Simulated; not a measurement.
# Band gap of SnSe2 (layers cut from the bulk crystal) from density functionals to GW

Which level of theory is worth its cost for the gap of SnSe2 (layers cut from the bulk crystal)?

Calculated with an electronic-structure code; density functionals, hybrids and G0W0, plane waves, PAW.

### Step 1. Set-up

The cell holds 6 atoms: 4 Se and 2 Sn. Cell: a = 3.837 Å, b = 3.837 Å, c = 41.600 Å, α = 90.0°, β = 90.0°, γ = 120.0°. It derives from SnSe2. Regions: layer 1, 3 atoms (2 Se and 1 Sn); layer 2, 3 atoms (2 Se and 1 Sn). Vacuum lies along c.

The structure was relaxed with PBE-D3(BJ). At the settings of the band run the largest force is still 0.10 eV/Å. The runs that relaxed it are not among those shown. The Coulomb interaction is cut off across the vacuum.

### Step 2. PBE on the 6×6×1 mesh

The cheap functional maps the bands first; the places of the edges decide which points the dearer methods must see.

This step: DFT, PBE, plane waves, PAW; PAW set soft_1.

input.yaml reads:

```yaml
crystal:
  lattice:
    - [3.8365779286, 0.0, 0.0]
    - [-1.9182889643, 3.3225739498, 0.0]
    - [0.0, 0.0, 41.6]
  atoms:
    - { symbol: Se, position: [0.3333333333, 0.6666666667, 0.3897155451] }
    - { symbol: Sn, position: [0.0, 0.0, 0.4280343979] }
    - { symbol: Se, position: [0.6666666667, 0.3333333333, 0.4663695837] }
    - { symbol: Se, position: [0.3333333333, 0.6666666667, 0.5336304163] }
    - { symbol: Sn, position: [0.0, 0.0, 0.5719656021] }
    - { symbol: Se, position: [0.6666666667, 0.3333333333, 0.6102844549] }
  periodic: [true, true, false]
kpoints:
  mp_grid: { grid: [6, 6, 1] }
  band_path:
    path:
      - [0, 0, 0]
      - [0.5, 0, 0]
      - [0.3333333333333, 0.3333333333333, 0]
      - [0, 0, 0]
    npoints: 10
hamiltonian:
  xc: pbe
  pseudopotentials: { kind: paw, paw: { folder: soft_1 } }
scf:
  occupations: { method: fermi_dirac, width: 0.02 }
  n_extra_bands: 6
output:
  eigenvalues: true
  forces: true
  stress: true
  write_density: true
  write_potential: true
  elf: true
  volumetric_format: npy
```

Launch:

```bash
$ dft run input.yaml --threads 2 --pin off --max-ram 92160MiB --backend cuda --events-out ev --progress --plain --runs-dir out --devices 1 --max-vram 13GiB
```

Numbers of over 12 decimals in the logs are rounded to 6 here.

What it wrote:

```text
scf.n_extra_bands = 6 over 46 filled bands (N_el = 92.0): the run solves 52 bands
GPUs: using 1 of 1 available (devices: 1).
Engine: dft, x86_64-unknown-linux-gnu
Pseudopotentials: kind: paw
Pseudopotential: Se, paw, valence charge 16, recommended cutoff 420 eV (normal), soft_1/Se.paw
Pseudopotential: Sn, paw, valence charge 14, recommended cutoff 420 eV (normal), soft_1/Sn.paw
Functional definition: PBE
  parameter kappa = 0.804
  parameter beta = 0.066725
  exchange = pbe_x(kappa = kappa, mu = beta*pi^2/3)
  correlation = pbe_c(beta = beta)
device memory: the entry about to start is reckoned to put 4.3 GiB on a device that reports 58.3 GiB free (of which the cap on the GPU budget leaves the run 13.0 GiB)
GPU FFT provider: cuFFT
GPU libraries: cuBLAS 13.8.2, cuFFT 12.4.0, cuSOLVER 12.3.4
Crystal: 6 atoms, lattice volume = 530.288 Å³
Basis set: ecut = 420 eV, 10375 PW (Γ), exchange–correlation on 54×54×576 points (8 copies of the dense FFT grid, shifted against one another)
Bands: 52, of which v1, the nominal top of the filled ones, is band 46 counted from 1 (45 counted from 0)
Symmetry: 12 space group operations
Space group: P-3m1 (ITA 164), of the structure as read, at distance tolerance 8.1e-5 Å
k-points: 7 of 36
Non-local potential: Se, projectors of the file, l = 0: 2, l = 1: 2, l = 2: 3, l = 3: 1
Non-local potential: Sn, projectors of the file, l = 0: 2, l = 1: 2, l = 2: 2, l = 3: 1
PAW form: soft (Blöchl's): semilocal exchange-correlation on the pseudo side does not see the compensation charge
PAW one-centre angular grid: Se, 590 points (default); XC on 64 Gauss nodes
PAW one-centre angular grid: Sn, 590 points (default); XC on 64 Gauss nodes
Initial density: superposition of atomic densities (neutral atoms: chi_scale 0, normalization atom)
Initial wavefunctions: pseudopotential atomic-orbital guess
GPU buffer pool allocated for 209952 grid points (all kernels)
GPU transforms: local potential and band sums: pruned to the plane-wave sphere, on 25×25×288
Functional: x = pbe(κ = 0.804, μ = 0.219515), c = pbe(β = 0.066725)
iter 1 solved again at ethr=2.18e-3 eV; its pass at ethr=3.10e-3 eV (dr2=2.01e0 eV) is discarded
SCF iter   1: F=—  HF=-33927.421447 eV  |F-HF|=—  |Δ(HF+E_count)|=         —  Δρ=1.60e-2  dr2=2.02e0  ethr=2.18e-3  ⟨swp⟩=1.7  Hψ=2385  notcnv=0
preconditioner: auto → Resta (q_TF=auto, 2.038 Å⁻¹)  ε∞=1.6  [insulator: Δε(μ)=0.971 eV  Ē_g=14.680 eV  σ=0.020 eV  W_gap=1.00  n_scr=92 (ndim 8)  ℏωp=11.6 eV  f_vac=0.695  D(μ)=0.00/eV (n_scr^D=0)  ε∞_Penn≈1.6  vacuum switching on, ρ_ref=1.6e-2 e/Å³]
SCF iter   2: F=—  HF=-33926.911924 eV  |F-HF|=—  |Δ(HF+E_count)|=   5.10e-1  Δρ=7.05e-3  dr2=2.64e-1  ethr=2.18e-3  ⟨swp⟩=4.4  Hψ=699  notcnv=0
SCF iter   3: F=—  HF=-33926.884031 eV  |F-HF|=—  |Δ(HF+E_count)|=   2.79e-2  Δρ=3.59e-3  dr2=6.33e-2  ethr=2.87e-4  ⟨swp⟩=3.9  Hψ=642  notcnv=0  defer=12
SCF iter   4: F=—  HF=-33926.892722 eV  |F-HF|=—  |Δ(HF+E_count)|=   8.69e-3  Δρ=1.46e-3  dr2=1.00e-1  ethr=6.88e-5  ⟨swp⟩=4.0  Hψ=600  notcnv=0  defer=12
SCF iter   5: F=—  HF=-33926.885053 eV  |F-HF|=—  |Δ(HF+E_count)|=   7.67e-3  Δρ=7.98e-4  dr2=2.01e-2  ethr=6.88e-5  ⟨swp⟩=3.7  Hψ=495  notcnv=0  defer=12
SCF iter   6: F=—  HF=-33926.883591 eV  |F-HF|=—  |Δ(HF+E_count)|=   1.46e-3  Δρ=2.64e-4  dr2=1.03e-3  ethr=2.18e-5  ⟨swp⟩=2.7  Hψ=523  notcnv=0  defer=12
SCF iter   7: F=—  HF=-33926.883438 eV  |F-HF|=—  |Δ(HF+E_count)|=   1.53e-4  Δρ=6.36e-5  dr2=7.49e-5  ethr=1.12e-6  ⟨swp⟩=2.6  Hψ=531  notcnv=0  defer=12
SCF iter   8: F=—  HF=-33926.883728 eV  |F-HF|=—  |Δ(HF+E_count)|=   2.90e-4  Δρ=1.62e-5  dr2=2.67e-6  ethr=8.15e-8  ⟨swp⟩=2.9  Hψ=582  notcnv=0  defer=12
SCF iter   9: F=—  HF=-33926.883729 eV  |F-HF|=—  |Δ(HF+E_count)|=   9.01e-7  Δρ=4.53e-6  dr2=1.24e-7  ethr=2.90e-9  ⟨swp⟩=3.3  Hψ=626  notcnv=0  defer=12
SCF iter  10: F=-33926.883729 eV  HF=-33926.883729 eV  |F-HF|=9.68e-9  |Δ(HF+E_count)|=   1.35e-8  Δρ=1.18e-6  dr2=1.53e-8  ethr=1.09e-10  ⟨swp⟩=23.6  Hψ=3699  notcnv=0
SCF 1 converged in 10 iterations: F = -33926.883729 eV  dr2 = 1.53e-8
[...]
device memory: the entry about to start is reckoned to put 3.0 GiB on a device that reports 57.5 GiB free (of which the cap on the GPU budget leaves the run 13.0 GiB)
NSCF: frozen V_eff on 31 k-points
SCF converged after 10 iterations
Free energy (F): -33926.883729 eV
Harris-Foulkes:  -33926.883729 eV  (|F-HF|=9.68e-9)
Internal energy: -33926.883729 eV  (E = F + TS)
E sigma→0 (E₀):  -33926.883729 eV
Entropy (-TS):   -0.000000 eV (-0.000 meV/atom)
Fermi energy:    -5.599694 eV
--- Per-component energies (eV) ---
  E_band       = -3000.679124
  E_kinetic    = 779.003538
  E_local      = -408863.967272  (includes V_loc(G=0)·N_el)
  E_nonlocal   = -1127.216128
  E_hartree    = 204068.927490
  E_xc         = -590.564481
  E_vxc        = -520.210864  (∫ρ·V_xc dr)
  E_paw        = -17263.454258  (= ΣΔE_a)
  E_vpaw       = -1406.108233  (= ΣTr[D̂ρ^β])
  E_aug_tail   = -0.000924  (compensation charges beyond the density's cutoff)
  E_ewald      = 189070.388306
  E_smearing   = -0.000000  (= −TS)
  E_closure    = -0.000000  (closes the sum)
  Σ components = -33926.883729   (vs F -33926.883729, Δ=0.00e0)
--- Forces (eV/Å), atoms counted from 1 ---
  atom   1  Se    -0.00000000     0.00000000    -0.09690230
  atom   2  Sn    -0.00000000    -0.00000000    -0.06438861
  atom   3  Se    -0.00000000    -0.00000000    -0.02224425
  atom   4  Se    -0.00000000     0.00000000     0.02224425
  atom   5  Sn     0.00000000     0.00000000     0.06438861
  atom   6  Se     0.00000000    -0.00000000     0.09690230
  max |Σ_I F_I| component: 1.16e-18 eV/Å
--- 2D stress c σ (N/m, compression-positive) ---
        2.451875       0.000000       0.000000
       -0.000000       2.451875       0.000000
        0.000000       0.000000       0.000000
  P = ½ c Tr σ = 2.4519 N/m
--- Band table (eV; the first three rows and the last of 7) ---
  k-point 0: bands = [... 42 lower, -6.1574, -6.1574, -6.0381, -6.0381, -4.6759, -3.7915, -2.9135, -2.8038, ... 2 higher]
  k-point 1: bands = [... 42 lower, -7.0804, -6.2157, -6.1362, -5.9380, -3.9309, -3.6330, -2.2108, -1.8439, ... 2 higher]
  k-point 2: bands = [... 42 lower, -6.9738, -6.4568, -6.3872, -6.1011, -4.8491, -4.4757, -1.9233, -1.6761, ... 2 higher]
  k-point 6: bands = [... 42 lower, -7.2644, -7.2644, -6.4774, -6.4774, -4.5957, -3.8557, -1.1440, -1.1440, ... 2 higher]
```

The job ended after 9.2 s (1 × NVIDIA H100 80GB HBM3 (shared by 6 runs) with 2 threads of AMD EPYC 7R13 (Zen 3), shared host; peak memory 1.1 GiB).

This step gave:

```yaml
filled_bands: 46
gap: 0.6591 eV
valence_top_at: k = (0.150, 0.000, 0.000)
conduction_bottom_at: M
least_direct_gap: 0.9340 eV
cell_height: 41.60 Å
thickness_between_outer_atoms: 9.176 Å
ionisation_potential_top_face: 5.934 eV
electron_affinity_top_face: 5.275 eV
```

The gap is indirect, with the least direct gap 0.27 eV higher.

### Step 3. PBE+SOC on the 6×6×1 mesh

The many-body steps leave out spin-orbit coupling, so its effect is taken from a two-component run, with twice the bands.

This step: DFT, PBE with spin-orbit coupling, plane waves, PAW; PAW set soft_1.

input.yaml, the sections that differ from step 2:

```yaml
kpoints:
  mp_grid: { grid: [6, 6, 1] }
  band_path:
    path:
      - [0.0, 0.0, 0.0]
      - [0.5, 0.0, 0.0]
      - [0.3333333333, 0.3333333333, 0.0]
      - [0.15, 0.0, 0.0]
    npoints: 1
hamiltonian:
  xc: pbe
  pseudopotentials: { kind: paw_fr, paw: { folder: soft_1 } }
scf:
  occupations: { method: fermi_dirac, width: 0.02 }
  n_extra_bands: 12
magnetization:
  noncollinear: true
  spin_orbit: true
# crystal, output: as in step 2
```

What it wrote:

```text
[...]
GPUs: using 1 of 1 available (devices: 1).
[...]
non-collinear run that drives no moment, with spin-orbit: no starting moment large enough to seed its density (crystal.atoms[].spin), no starting occupations that ask for one, no magnetisation constraint and no magnetic field, so the semilocal B_xc is pinned to zero
[...]
GPU FFT provider: cuFFT
GPU libraries: cuBLAS 13.8.2, cuFFT 12.4.0, cuSOLVER 12.3.4
Crystal: 6 atoms, lattice volume = 530.288 Å³
Basis set: ecut = 420 eV, 10375 PW (Γ), exchange–correlation on 54×54×576 points (8 copies of the dense FFT grid, shifted against one another)
Bands: 104, of which v1, the nominal top of the filled ones, is band 92 counted from 1 (91 counted from 0)
Symmetry: 12 space group operations + 12 with time reversal
[...]
k-points: 7 of 36
[...]
atom   2  Sn    -0.00000000    -0.00000000    -0.06397172
  atom   3  Se     0.00000000    -0.00000000    -0.01806762
  atom   4  Se     0.00000000     0.00000000     0.01806762
  atom   5  Sn     0.00000000     0.00000000     0.06397172
  atom   6  Se     0.00000000    -0.00000000     0.10185784
  max |Σ_I F_I| component: 1.39e-17 eV/Å
--- 2D stress c σ (N/m, compression-positive) ---
        2.505350       0.000000       0.000000
       -0.000000       2.505350       0.000000
        0.000000       0.000000       0.000000
  P = ½ c Tr σ = 2.5054 N/m
--- Band table (eV; the first three rows and the last of 7) ---
  k-point 0: bands = [... 88 lower, -6.0193, -6.0193, -5.9006, -5.9006, -4.6578, -4.6578, -3.7761, -3.7761, ... 8 higher]
  k-point 1: bands = [... 88 lower, -6.1196, -6.1196, -5.9022, -5.9022, -3.9267, -3.9267, -3.6257, -3.6257, ... 8 higher]
  k-point 2: bands = [... 88 lower, -6.3563, -6.3563, -6.0717, -6.0717, -4.8365, -4.8365, -4.4647, -4.4647, ... 8 higher]
  k-point 6: bands = [... 88 lower, -6.5170, -6.5170, -6.4348, -6.4348, -4.5891, -4.5891, -3.8492, -3.8492, ... 8 higher]
[key lines of the parts left out:]
SCF converged after 11 iterations
Magnetization: |M| = 0.0000 μB,  M = (+0.0000, +0.0000, +0.0000) μB
Free energy (F): -33931.829721 eV
Fermi energy:    -5.571065 eV
```

Elapsed: 9.7 s, on 1 × NVIDIA H100 80GB HBM3 (shared by 6 runs) with 2 threads; peak memory 1.5 GiB.

Numbers from this step:

```yaml
gap: 0.6435 eV
valence_top_at: Γ
conduction_bottom_at: M
least_direct_gap: 0.9413 eV
cell_height: 41.60 Å
thickness_between_outer_atoms: 9.176 Å
ionisation_potential_top_face: 5.901 eV
electron_affinity_top_face: 5.257 eV
```

The gap stands −0.02 eV against PBE.

### Step 4. HSE06 on the 6×6×1 mesh

HSE06 mixes in a quarter of exact exchange at short range. Exchange couples all pairs of k points, which makes a full band path dear, so levels are read on the mesh and at chosen points.

This step: DFT, HSE06, plane waves, PAW; PAW set soft_1.

input.yaml, the sections that differ from step 3:

```yaml
hamiltonian:
  xc: hse06
  pseudopotentials: { kind: paw, paw: { folder: soft_1 } }
scf:
  occupations: { method: fixed }
  n_extra_bands: 6
output:
  eigenvalues: true
# crystal, kpoints: as in step 3
# magnetization: removed
```

What it wrote:

```text
[...]
GPUs: using 1 of 1 available (devices: 1).
[...]
davidson cushion auto → on  (no smearing: the cushion is to keep the highest requested band from converging to the state above it; pin scf.eigensolver.cushion to override)
[...]
GPU FFT provider: cuFFT
GPU libraries: cuBLAS 13.8.2, cuFFT 12.4.0, cuSOLVER 12.3.4
Crystal: 6 atoms, lattice volume = 530.288 Å³
Basis set: ecut = 420 eV, 10375 PW (Γ)
[...]
k-point 0: bands = [... 42 lower, -6.7112, -6.7112, -6.5802, -6.5802, -4.4888, -3.5838, -2.6494, -2.5456, ... 2 higher]
  k-point 1: bands = [... 42 lower, -7.7383, -6.7933, -6.6878, -6.4727, -3.7338, -3.4047, -1.9130, -1.5241, ... 2 higher]
  k-point 2: bands = [... 42 lower, -7.6374, -7.0458, -6.9630, -6.6527, -4.7386, -4.3284, -1.6064, -1.3738, ... 2 higher]
  k-point 6: bands = [... 42 lower, -7.9382, -7.9382, -7.0804, -7.0804, -4.4466, -3.6225, -0.7913, -0.7913, ... 2 higher]
  the weakly bound empty levels are not read free of the cell's end (exact_exchange)
[key lines of the parts left out:]
Free energy (F): -33941.109282 eV
Fermi energy:    -6.472651 eV
```

Wall time 49 s (1 × NVIDIA H100 80GB HBM3 (shared by 6 runs) with 2 threads); peak memory 1.7 GiB; 69 s of CPU time.

Numbers from this step:

```
gap                             : 1.286 eV
valence top at                  : k = (0.150, 0.000, 0.000)
conduction bottom at            : M
least direct gap                : 1.590 eV
ionisation potential (top face) : 6.469 eV
electron affinity (top face)    : 5.183 eV
```

The gap stands +0.63 eV against PBE.

[end of part 1 of 2]

[Paths, hosts, dates, memory and timing lines, banners, echoed tables and standing remarks are left out of the program output.]

[Logs are printed without paths, hosts, clocks, repeated set-up lines and the standing remarks that a program may print on its own settings, such as how far it seeks lower states.]

[Runs of the session that timed out or met a known fault of the program may be left out.]

[Cells called generated may have been cut or substituted from an entry of the Crystallography Open Database or the Materials Project.]

[Hosts, paths, dates, database ids (printed as entryN), source tags and the programs' standing remarks are cut or masked in the printed files.]
